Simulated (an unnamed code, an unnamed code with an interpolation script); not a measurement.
## Settings in Wannier-interpolated G0W0: KCdCO3F (P-6c2)

How do the Wannier model and the GW settings move the interpolated bands of KCdCO3F (P-6c2)?

Method: maximally localised Wannier functions, PBEsol, plane waves, PAW; PAW set soft_1, in the unnamed code.

## 1. Set-up

It takes space group P-6c2 (No. 188, hexagonal). The conventional cell has a = 5.135 Å, b = 5.135 Å, c = 8.846 Å, α = 90.00°, β = 90.00°, γ = 120.00°. Nearest to K lie 6 O at 2.83 Å and 3 F at 2.96 Å. Cd has 2 F at 2.21 Å and 3 O at 2.24 Å nearest. C has 3 O at 1.29 Å nearest. Nearest to O lie 1 C at 1.29 Å and 1 Cd at 2.24 Å and 2 K at 2.83 Å. Nearest to F lie 2 Cd at 2.21 Å and 3 K at 2.96 Å. Farther neighbours and most contacts between anions are not listed.

The cell and positions come from the Crystallography Open Database and are kept as given unless a step says otherwise.

## 2. Wannier model on 12×12×4

Localised functions give a small Hamiltonian that interpolates between mesh points at no cost.

The input, input.yaml:

```yaml
crystal:
  lattice:
    - [5.1349, 0.0, 0.0]
    - [-2.56745, 4.4469538459, 0.0]
    - [0.0, 0.0, 8.846]
  atoms:
    - { symbol: K, position: [0.6666666667, 0.3333333333, 0.5] }
    - { symbol: K, position: [0.6666666667, 0.3333333333, 0.0] }
    - { symbol: Cd, position: [0.0, 0.0, 0.25] }
    - { symbol: Cd, position: [0.0, 0.0, 0.75] }
    - { symbol: C, position: [0.3333333333, 0.6666666667, 0.25] }
    - { symbol: C, position: [0.3333333333, 0.6666666667, 0.75] }
    - { symbol: O, position: [0.4062, 0.9453, 0.25] }
    - { symbol: O, position: [0.5391, 0.5938, 0.25] }
    - { symbol: O, position: [0.0547, 0.4609, 0.25] }
    - { symbol: O, position: [0.0547, 0.5938, 0.75] }
    - { symbol: O, position: [0.4062, 0.4609, 0.75] }
    - { symbol: O, position: [0.5391, 0.9453, 0.75] }
    - { symbol: F, position: [0.0, 0.0, 0.5] }
    - { symbol: F, position: [0.0, 0.0, 0.0] }
kpoints:
  mp_grid: { grid: [6, 6, 2] }
hamiltonian:
  xc: pbesol
  pseudopotentials: { kind: paw, paw: { folder: soft_1 }, xc_functional: pbe }
scf:
  occupations: { method: fixed }
  n_extra_bands: 107
output:
  wannier:
    kmesh: [12, 12, 4]
    projections:
      - { species: C, l: p, shell: 2 }
      - { species: Cd, l: s, shell: 5 }
      - { species: F, l: p, shell: 2 }
      - { species: O, l: p, shell: 2 }
    minimise: true
    write_hr: true
    seedname: w
    conv_tol: 1.0e-06
    max_iter: 20000
    stability_check: false
    disentanglement:
      window: [0.76, 22.3]
      frozen_window: [0.76, 10.75]
      conv_tol: 1.0e-08
```

On the command line:

```sh
dft run input.yaml --threads 2 --pin off --max-ram 92160MiB --backend cuda --events-out ev --progress --plain --runs-dir out --devices 1 --max-vram 13GiB
```

Numbers of over 12 decimals in the logs are rounded to 6 here.

Output:

```text
scf.n_extra_bands = 107 over 58 filled bands (N_el = 116.0): the run solves 165 bands
GPUs: using 1 of 1 available (devices: 1).
Engine: dft, x86_64-unknown-linux-gnu
Pseudopotentials: kind: paw
Pseudopotential: K, paw, valence charge 9, recommended cutoff 420 eV (normal), soft_1/K.paw
Pseudopotential: Cd, paw, valence charge 20, recommended cutoff 420 eV (normal), soft_1/Cd.paw
Pseudopotential: C, paw, valence charge 4, recommended cutoff 420 eV (normal), soft_1/C.paw
Pseudopotential: O, paw, valence charge 6, recommended cutoff 420 eV (normal), soft_1/O.paw
Pseudopotential: F, paw, valence charge 7, recommended cutoff 420 eV (normal), soft_1/F.paw
Functional definition: PBEsol
  exchange = pbesol_x
  correlation = pbesol_c
device memory: the entry about to start is reckoned to put 3.8 GiB on a device that reports 42.9 GiB free (of which the cap on the GPU budget leaves the run 13.0 GiB)
GPU FFT provider: cuFFT
GPU libraries: cuBLAS 13.8.2, cuFFT 12.4.0, cuSOLVER 12.3.4
Crystal: 14 atoms, lattice volume = 201.995 Å³
Basis set: ecut = 420 eV, 3911 PW (Γ)
Bands: 165, of which v1, the nominal top of the filled ones, is band 58 counted from 1 (57 counted from 0)
Symmetry: 12 space group operations
Space group: P-6c2 (ITA 188), of the structure as read, at distance tolerance 5.9e-5 Å
k-points: 14 of 72 (time reversal used)
Non-local potential: K, projectors of the file, l = 0: 3, l = 1: 2, l = 2: 2
Non-local potential: Cd, projectors of the file, l = 0: 3, l = 1: 2, l = 2: 2, l = 3: 1
Non-local potential: C, projectors of the file, l = 0: 2, l = 1: 2, l = 2: 1
Non-local potential: O, projectors of the file, l = 0: 2, l = 1: 2, l = 2: 1
Non-local potential: F, projectors of the file, l = 0: 2, l = 1: 2, l = 2: 1
PAW form: soft (Blöchl's): semilocal exchange-correlation on the pseudo side does not see the compensation charge
PAW frozen core: K, regenerated for the run's functional, and the local potential with it (the file was generated under x = pbe(κ = 0.804, μ = 0.219515), c = pbe(β = 0.066725))
PAW frozen core: Cd, regenerated for the run's functional, and the local potential with it (the file was generated under x = pbe(κ = 0.804, μ = 0.219515), c = pbe(β = 0.066725))
PAW frozen core: C, regenerated for the run's functional, and the local potential with it (the file was generated under x = pbe(κ = 0.804, μ = 0.219515), c = pbe(β = 0.066725))
PAW frozen core: O, regenerated for the run's functional, and the local potential with it (the file was generated under x = pbe(κ = 0.804, μ = 0.219515), c = pbe(β = 0.066725))
PAW frozen core: F, regenerated for the run's functional, and the local potential with it (the file was generated under x = pbe(κ = 0.804, μ = 0.219515), c = pbe(β = 0.066725))
[...]
E_core_change = 1.238506  (= ΣΔE_core)
  E_smearing   = -0.000000  (= −TS)
  E_closure    = -0.000000  (closes the sum)
  Σ components = -24864.053001   (vs F -24864.053001, Δ=0.00e0)
--- Band table (eV; the first three rows and the last of 14) ---
  k-point 0: bands = [... 54 lower, 3.3447, 3.3447, 3.8903, 4.6362, 7.7471, 9.8936, 9.9071, 10.6237, ... 103 higher]
  k-point 1: bands = [... 54 lower, 3.3250, 3.3250, 4.2848, 4.2848, 8.4467, 8.4467, 10.4209, 10.4209, ... 103 higher]
  k-point 2: bands = [... 54 lower, 3.3197, 3.3532, 4.1048, 4.6391, 8.1132, 10.0957, 10.1141, 10.6311, ... 103 higher]
  k-point 13: bands = [... 54 lower, 3.3846, 3.3846, 4.5270, 4.5270, 10.2263, 10.2263, 10.6828, 10.6828, ... 103 higher]
Wannier search: line search 1 of at most 20000: gauge-dependent spread (as the search counts it) 206.6410415 Å², largest recent change 1.7e1 Å² against conv_tol 1.0e-6 Å², 0 stops escaped
Wannier search: line search 100 of at most 20000: gauge-dependent spread (as the search counts it) 36.0119331 Å², largest recent change 3.1e-1 Å² against conv_tol 1.0e-6 Å², 0 stops escaped
Wannier search: line search 200 of at most 20000: gauge-dependent spread (as the search counts it) 8.4794900 Å², largest recent change 4.7e-1 Å² against conv_tol 1.0e-6 Å², 0 stops escaped
Wannier search: line search 300 of at most 20000: gauge-dependent spread (as the search counts it) 5.9980476 Å², largest recent change 4.7e-4 Å² against conv_tol 1.0e-6 Å², 0 stops escaped
Wannier search: line search 400 of at most 20000: gauge-dependent spread (as the search counts it) 5.9515801 Å², largest recent change 5.7e-4 Å² against conv_tol 1.0e-6 Å², 0 stops escaped
Wannier search: line search 500 of at most 20000: gauge-dependent spread (as the search counts it) 5.9112024 Å², largest recent change 4.8e-4 Å² against conv_tol 1.0e-6 Å², 0 stops escaped
Wannier search: line search 600 of at most 20000: gauge-dependent spread (as the search counts it) 5.8781216 Å², largest recent change 2.7e-4 Å² against conv_tol 1.0e-6 Å², 0 stops escaped
Wannier search: line search 700 of at most 20000: gauge-dependent spread (as the search counts it) 5.8516345 Å², largest recent change 3.0e-4 Å² against conv_tol 1.0e-6 Å², 0 stops escaped
[...]
Wannier search: line search 1200 of at most 20000: gauge-dependent spread (as the search counts it) 5.6882030 Å², largest recent change 5.2e-4 Å² against conv_tol 1.0e-6 Å², 0 stops escaped
Wannier search: line search 1300 of at most 20000: gauge-dependent spread (as the search counts it) 5.6365219 Å², largest recent change 3.1e-4 Å² against conv_tol 1.0e-6 Å², 0 stops escaped
Wannier search: line search 1400 of at most 20000: gauge-dependent spread (as the search counts it) 5.6296114 Å², largest recent change 1.4e-5 Å² against conv_tol 1.0e-6 Å², 0 stops escaped
Wannier search: line search 1500 of at most 20000: gauge-dependent spread (as the search counts it) 5.6292481 Å², largest recent change 1.4e-6 Å² against conv_tol 1.0e-6 Å², 0 stops escaped
WARN: <dir> 12406 periodic images of 12392 elements of H(R) lie 4.88e-4 to 1.95e-3 Å beyond their element's nearest image, near the 9.77e-4 Å window within which an element is shared among its images; whether they share it moves the interpolated H(k) by 3.3e-3 eV (Frobenius norm, root mean square over the Brillouin zone); at the model's own mesh points H(k) does not change
[key lines of the parts left out:]
SCF converged after 10 iterations
Free energy (F): -24864.053001 eV
Fermi energy:    4.639070 eV
```

Wall time 2.1 min (1 × NVIDIA H100 80GB HBM3 (shared by 6 runs) with 2 threads of AMD EPYC 7R13 (Zen 3), shared host); peak memory 3.5 GiB; 2.3 min of CPU time.

Numbers from this step:

* gauge-invariant spread: 64.57 Å²
* diagonal spread: 0.1177 Å²
* off-diagonal spread: 5.511 Å²
* total spread: 70.19 Å²
* least projectability: 8.30e-11
* localisation steps: 1547
* disentanglement steps: 3115
* r.m.s. interpolation error: 7.37e-4 eV
* r.m.s. error near the gap: 8.65e-4 eV

Near the gap the model misses directly solved bands by 0.9 meV r.m.s. and by 11 meV at most in the window tested. This tests the starting bands, not the corrections carried with them.

## 3. Wannier model on 6×6×2

Changes to input.yaml since step 2:

```diff
@@ -30,3 +30,3 @@
   wannier:
-    kmesh: [12, 12, 4]
+    kmesh: [6, 6, 2]
     projections:
```

Output:

```text
[...]
GPUs: using 1 of 1 available (devices: 1).
[...]
GPU FFT provider: cuFFT
GPU libraries: cuBLAS 13.8.2, cuFFT 12.4.0, cuSOLVER 12.3.4
Crystal: 14 atoms, lattice volume = 201.995 Å³
Basis set: ecut = 420 eV, 3911 PW (Γ)
Bands: 165, of which v1, the nominal top of the filled ones, is band 58 counted from 1 (57 counted from 0)
Symmetry: 12 space group operations
[...]
k-points: 14 of 72 (time reversal used)
[...]
GPU buffer pool allocated for 77760 grid points (all kernels)
[...]
SCF iter   1: F=—  HF=-24877.671280 eV  |F-HF|=—  |Δ(HF+E_count)|=         —  Δρ=1.64e-1  dr2=5.06e1  ethr=3.10e-3  ⟨swp⟩=4.4  Hψ=7874  notcnv=0  defer=1439
[...]
SCF iter  10: F=-24864.053001 eV  HF=-24864.053001 eV  |F-HF|=3.80e-8  |Δ(HF+E_count)|=   3.14e-7  Δρ=4.36e-6  dr2=2.74e-8  ethr=8.62e-11  ⟨swp⟩=12.5  Hψ=17079  notcnv=0
SCF 1 converged in 10 iterations: F = -24864.053001 eV  dr2 = 2.74e-8
[...]
NSCF: frozen V_eff on 14 k-points
[...]
SCF converged after 10 iterations
Free energy (F): -24864.053001 eV
[...]
Internal energy: -24864.053001 eV  (E = F + TS)
E sigma→0 (E₀):  -24864.053001 eV
Fermi energy:    4.639070 eV
[...]
--- Band table (eV; the first three rows and the last of 14) ---
  k-point 0: bands = [... 54 lower, 3.3447, 3.3447, 3.8903, 4.6362, 7.7471, 9.8936, 9.9071, 10.6237, ... 103 higher]
  k-point 1: bands = [... 54 lower, 3.3250, 3.3250, 4.2848, 4.2848, 8.4467, 8.4467, 10.4209, 10.4209, ... 103 higher]
  k-point 2: bands = [... 54 lower, 3.3197, 3.3532, 4.1048, 4.6391, 8.1132, 10.0957, 10.1141, 10.6311, ... 103 higher]
  k-point 13: bands = [... 54 lower, 3.3846, 3.3846, 4.5270, 4.5270, 10.2263, 10.2263, 10.6828, 10.6828, ... 103 higher]
[...]
```

Wall time 22 s (1 × NVIDIA H100 80GB HBM3 (shared by 6 runs) with 2 threads); peak memory 1.3 GiB; 26 s of CPU time.

This step gave:

```
gauge-invariant spread     : 60.08 Å²
diagonal spread            : 0.1153 Å²
off-diagonal spread        : 5.644 Å²
total spread               : 65.84 Å²
least projectability       : 1.86e-11
localisation steps         : 364
disentanglement steps      : 814
r.m.s. interpolation error : 0.005306 eV
r.m.s. error near the gap  : 0.004783 eV
```

Near the gap the model misses directly solved bands by 4.8 meV r.m.s. and by 55 meV at most in the window tested. This tests the starting bands, not the corrections carried with them.

Frozen up to 6.11 eV; above it the model need not follow the bands. Electronic bands along the path, in eV, zero at the valence-band top; v1 is the highest filled band, c1 the lowest empty one:

```csv
point,v4,v3,v2,v1,c1,c2,c3,c4
Γ,-1.29,-1.29,-0.75,0.00,3.11,5.25,5.27,5.98
halfway,-1.28,-1.19,-0.36,0.00,3.87,5.66,5.70,6.00
M,-1.25,-0.79,-0.04,-0.03,4.85,6.04,6.07,6.33
halfway,-1.27,-0.77,-0.08,-0.07,4.99,6.01,6.15,6.46
K,-1.26,-0.73,-0.13,-0.10,5.12,6.02,6.21,6.61
halfway,-1.29,-1.12,-0.30,-0.01,4.07,5.76,5.83,6.01
Γ,-1.29,-1.29,-0.75,0.00,3.11,5.25,5.27,5.98
halfway,-1.30,-1.30,-0.64,-0.09,3.28,4.55,5.64,5.91
A,-1.31,-1.31,-0.35,-0.35,3.81,3.81,5.78,5.78
halfway,-1.31,-1.31,-0.22,-0.22,4.47,4.47,5.89,5.89
L,-1.26,-1.26,-0.04,-0.04,5.35,5.35,6.02,6.02
halfway,-1.26,-1.26,-0.08,-0.08,5.46,5.46,6.03,6.03
H,-1.25,-1.25,-0.11,-0.11,5.59,5.59,6.04,6.04
halfway,-1.32,-1.32,-0.19,-0.19,4.65,4.65,5.92,5.92
A,-1.31,-1.31,-0.35,-0.35,3.81,3.81,5.78,5.78
jump to L,-1.26,-1.26,-0.04,-0.04,5.35,5.35,6.02,6.02
halfway,-1.27,-0.93,-0.04,-0.03,4.97,5.93,6.02,6.05
M,-1.25,-0.79,-0.04,-0.03,4.85,6.04,6.07,6.33
jump to H,-1.25,-1.25,-0.11,-0.11,5.59,5.59,6.04,6.04
halfway,-1.29,-0.89,-0.12,-0.10,5.23,6.01,6.15,6.18
K,-1.26,-0.73,-0.13,-0.10,5.12,6.02,6.21,6.61
```

The same for Kohn-Sham, solved directly:

```csv
point,v4,v3,v2,v1,c1,c2,c3,c4
Γ,-1.29,-1.29,-0.75,0.00,3.11,5.25,5.27,5.98
M,-1.25,-0.79,-0.04,-0.03,4.85,6.04,6.07,6.29
K,-1.26,-0.73,-0.13,-0.10,5.12,6.02,6.21,6.38
Γ,-1.29,-1.29,-0.75,0.00,3.11,5.25,5.27,5.98
A,-1.31,-1.31,-0.35,-0.35,3.81,3.81,5.78,5.78
L,-1.26,-1.26,-0.04,-0.04,5.35,5.35,6.02,6.02
H,-1.25,-1.25,-0.11,-0.11,5.59,5.59,6.04,6.04
A,-1.31,-1.31,-0.35,-0.35,3.81,3.81,5.78,5.78
L,-1.26,-1.26,-0.04,-0.04,5.35,5.35,6.02,6.02
M,-1.25,-0.79,-0.04,-0.03,4.85,6.04,6.07,6.29
H,-1.25,-1.25,-0.11,-0.11,5.59,5.59,6.04,6.04
K,-1.26,-0.73,-0.13,-0.10,5.12,6.02,6.21,6.38
```

## 4. A faulty Wannier input

Changes to input.yaml since step 3:

```diff
@@ -43,4 +43,4 @@
     disentanglement:
-      window: [0.76, 22.3]
-      frozen_window: [0.76, 10.75]
+      window: [0.76, 7.75]
+      frozen_window: [0.76, 7.55]
       conv_tol: 1.0e-08
```

Output:

```text
scf.n_extra_bands = 107 over 58 filled bands (N_el = 116.0): the run solves 165 bands
GPUs: using 1 of 1 available (devices: 1).
Engine: dft, x86_64-unknown-linux-gnu
Pseudopotentials: kind: paw
Pseudopotential: K, paw, valence charge 9, recommended cutoff 420 eV (normal), soft_1/K.paw
Pseudopotential: Cd, paw, valence charge 20, recommended cutoff 420 eV (normal), soft_1/Cd.paw
Pseudopotential: C, paw, valence charge 4, recommended cutoff 420 eV (normal), soft_1/C.paw
Pseudopotential: O, paw, valence charge 6, recommended cutoff 420 eV (normal), soft_1/O.paw
Pseudopotential: F, paw, valence charge 7, recommended cutoff 420 eV (normal), soft_1/F.paw
Functional definition: PBEsol
  exchange = pbesol_x
  correlation = pbesol_c
device memory: the entry about to start is reckoned to put 3.8 GiB on a device that reports 48.5 GiB free (of which the cap on the GPU budget leaves the run 13.0 GiB)
GPU FFT provider: cuFFT
GPU libraries: cuBLAS 13.8.2, cuFFT 12.4.0, cuSOLVER 12.3.4
Crystal: 14 atoms, lattice volume = 201.995 Å³
Basis set: ecut = 420 eV, 3911 PW (Γ)
Bands: 165, of which v1, the nominal top of the filled ones, is band 58 counted from 1 (57 counted from 0)
Symmetry: 12 space group operations
Space group: P-6c2 (ITA 188), of the structure as read, at distance tolerance 5.9e-5 Å
k-points: 14 of 72 (time reversal used)
Non-local potential: K, projectors of the file, l = 0: 3, l = 1: 2, l = 2: 2
Non-local potential: Cd, projectors of the file, l = 0: 3, l = 1: 2, l = 2: 2, l = 3: 1
Non-local potential: C, projectors of the file, l = 0: 2, l = 1: 2, l = 2: 1
[...]
NSCF: frozen V_eff on 14 k-points
[...]
device memory: the entry about to start is reckoned to put 3.0 GiB on a device that reports 53.4 GiB free (of which the cap on the GPU budget leaves the run 13.0 GiB)
NSCF: frozen V_eff on 17 k-points
the Wannier pass solved 17 of the 72 points of its mesh, and has the states at the others by symmetry: states obtained by the crystal's operations at points that were solved too leave a residual of 7.46e-13 eV (read by the count's bands and the next), within 8.33e-6 eV
SCF converged after 10 iterations
Free energy (F): -24864.053001 eV
Harris-Foulkes:  -24864.053001 eV  (|F-HF|=3.80e-8)
Internal energy: -24864.053001 eV  (E = F + TS)
E sigma→0 (E₀):  -24864.053001 eV
Fermi energy:    4.639070 eV
--- Per-component energies (eV) ---
  E_band       = -1430.894608
  E_kinetic    = 2973.838451
  E_local      = -13403.183479  (includes V_loc(G=0)·N_el)
  E_nonlocal   = 819.148590
  E_hartree    = 5675.449841
  E_xc         = -1243.585543
  E_vxc        = -1569.498676  (∫ρ·V_xc dr)
  E_paw        = -11119.235705  (= ΣΔE_a)
  E_vpaw       = -1602.090565  (= ΣTr[D̂ρ^β])
  E_aug_tail   = 0.006556  (compensation charges beyond the density's cutoff)
  E_ewald      = -8567.730219
  E_core_change = 1.238506  (= ΣΔE_core)
  E_smearing   = -0.000000  (= −TS)
  E_closure    = -0.000000  (closes the sum)
  Σ components = -24864.053001   (vs F -24864.053001, Δ=0.00e0)
--- Band table (eV; the first three rows and the last of 14) ---
  k-point 0: bands = [... 54 lower, 3.3447, 3.3447, 3.8903, 4.6362, 7.7471, 9.8936, 9.9071, 10.6237, ... 103 higher]
  k-point 1: bands = [... 54 lower, 3.3250, 3.3250, 4.2848, 4.2848, 8.4467, 8.4467, 10.4209, 10.4209, ... 103 higher]
  k-point 2: bands = [... 54 lower, 3.3197, 3.3532, 4.1048, 4.6391, 8.1132, 10.0957, 10.1141, 10.6311, ... 103 higher]
  k-point 13: bands = [... 54 lower, 3.3846, 3.3846, 4.5270, 4.5270, 10.2263, 10.2263, 10.6828, 10.6828, ... 103 higher]
```

Run time: 7.6 s. Hardware: 1 × NVIDIA H100 80GB HBM3 (shared by 6 runs) with 2 threads; peak memory 1.2 GiB.

The self-consistent loop converged; the step after it was not made. The program's words: output.wannier: at mesh point 0 (counted from 0) output.wannier.disentanglement.window holds 17 states for 32 functions, beside 0 of inner shells that are left out. Raise the window's top, and output.wannier.disentanglement.top_band where it is typed. No Wannier file is written

The fault put into this input: an outer window with too few states.

## 5. G0W0: 6×6×2 mesh, 759 empty bands, screening to 140 eV, PAW set soft_1 files

G0W0 replaces the xc potential by the self-energy, built once from these orbitals. Only a window of levels is corrected, while the sums run over the empty bands that the input names.

This step: G0W0 on PBEsol, plane waves, PAW; PAW set soft_1.

input.yaml, the sections that differ from step 4:

```yaml
scf:
  occupations: { method: fixed }
gw:
  n_empty_bands: 759
  ecut_chi: 140.0
  qp_bands: [v16, c4]
  screening: { model: contour_deformation }
# crystal, kpoints, hamiltonian: as in step 4
# output: removed
```

Output:

```text
GPUs: using 1 of 1 available (devices: 1).
[...]
GPU FFT provider: cuFFT
GPU libraries: cuBLAS 13.8.2, cuFFT 12.4.0, cuSOLVER 12.3.4
Crystal: 14 atoms, lattice volume = 201.995 Å³
Basis set: ecut = 420 eV, 3911 PW (Γ)
Bands: 72, of which v1, the nominal top of the filled ones, is band 58 counted from 1 (57 counted from 0)
Symmetry: 12 space group operations
[...]
k-points: 14 of 72 (time reversal used)
[...]
0    50      3.0584   -26.9211     4.4255   -21.1031  0.7695     1.6284     1.6659  root
[...]
13    59     10.2263   -11.3278    -3.9310   -16.7168  0.8214    11.7085    11.6842  root
    13    60     10.2263   -11.3278    -3.9310   -16.7168  0.8214    11.7085    11.6842  root
    13    61     10.6828   -10.9800    -4.0674   -16.7804  0.7990    12.4565    12.4158  root
    13    62     10.6828   -10.9800    -4.0674   -16.7804  0.7990    12.4565    12.4158  root
[key lines of the parts left out:]
SCF converged after 11 iterations
Free energy (F): -24864.053001 eV
Fermi energy:    4.639055 eV
```

Elapsed: 5.2 min, on 1 × NVIDIA H100 80GB HBM3 (shared by 6 runs) with 2 threads; peak memory 2.7 GiB.

The G0W0 gap on the mesh is 5.475 eV.

[end of part 1 of 2]

[Paths, hosts, dates, memory and timing lines, banners, echoed tables and standing remarks are left out of the program output.]

[Logs are printed without paths, hosts, clocks, repeated set-up lines and the standing remarks that a program may print on its own settings, such as how far it seeks lower states.]

[Runs of the session that timed out or met a known fault of the program may be left out.]

[Hosts, paths, dates, database ids (printed as entryN), source tags and the programs' standing remarks are cut or masked in the printed files.]
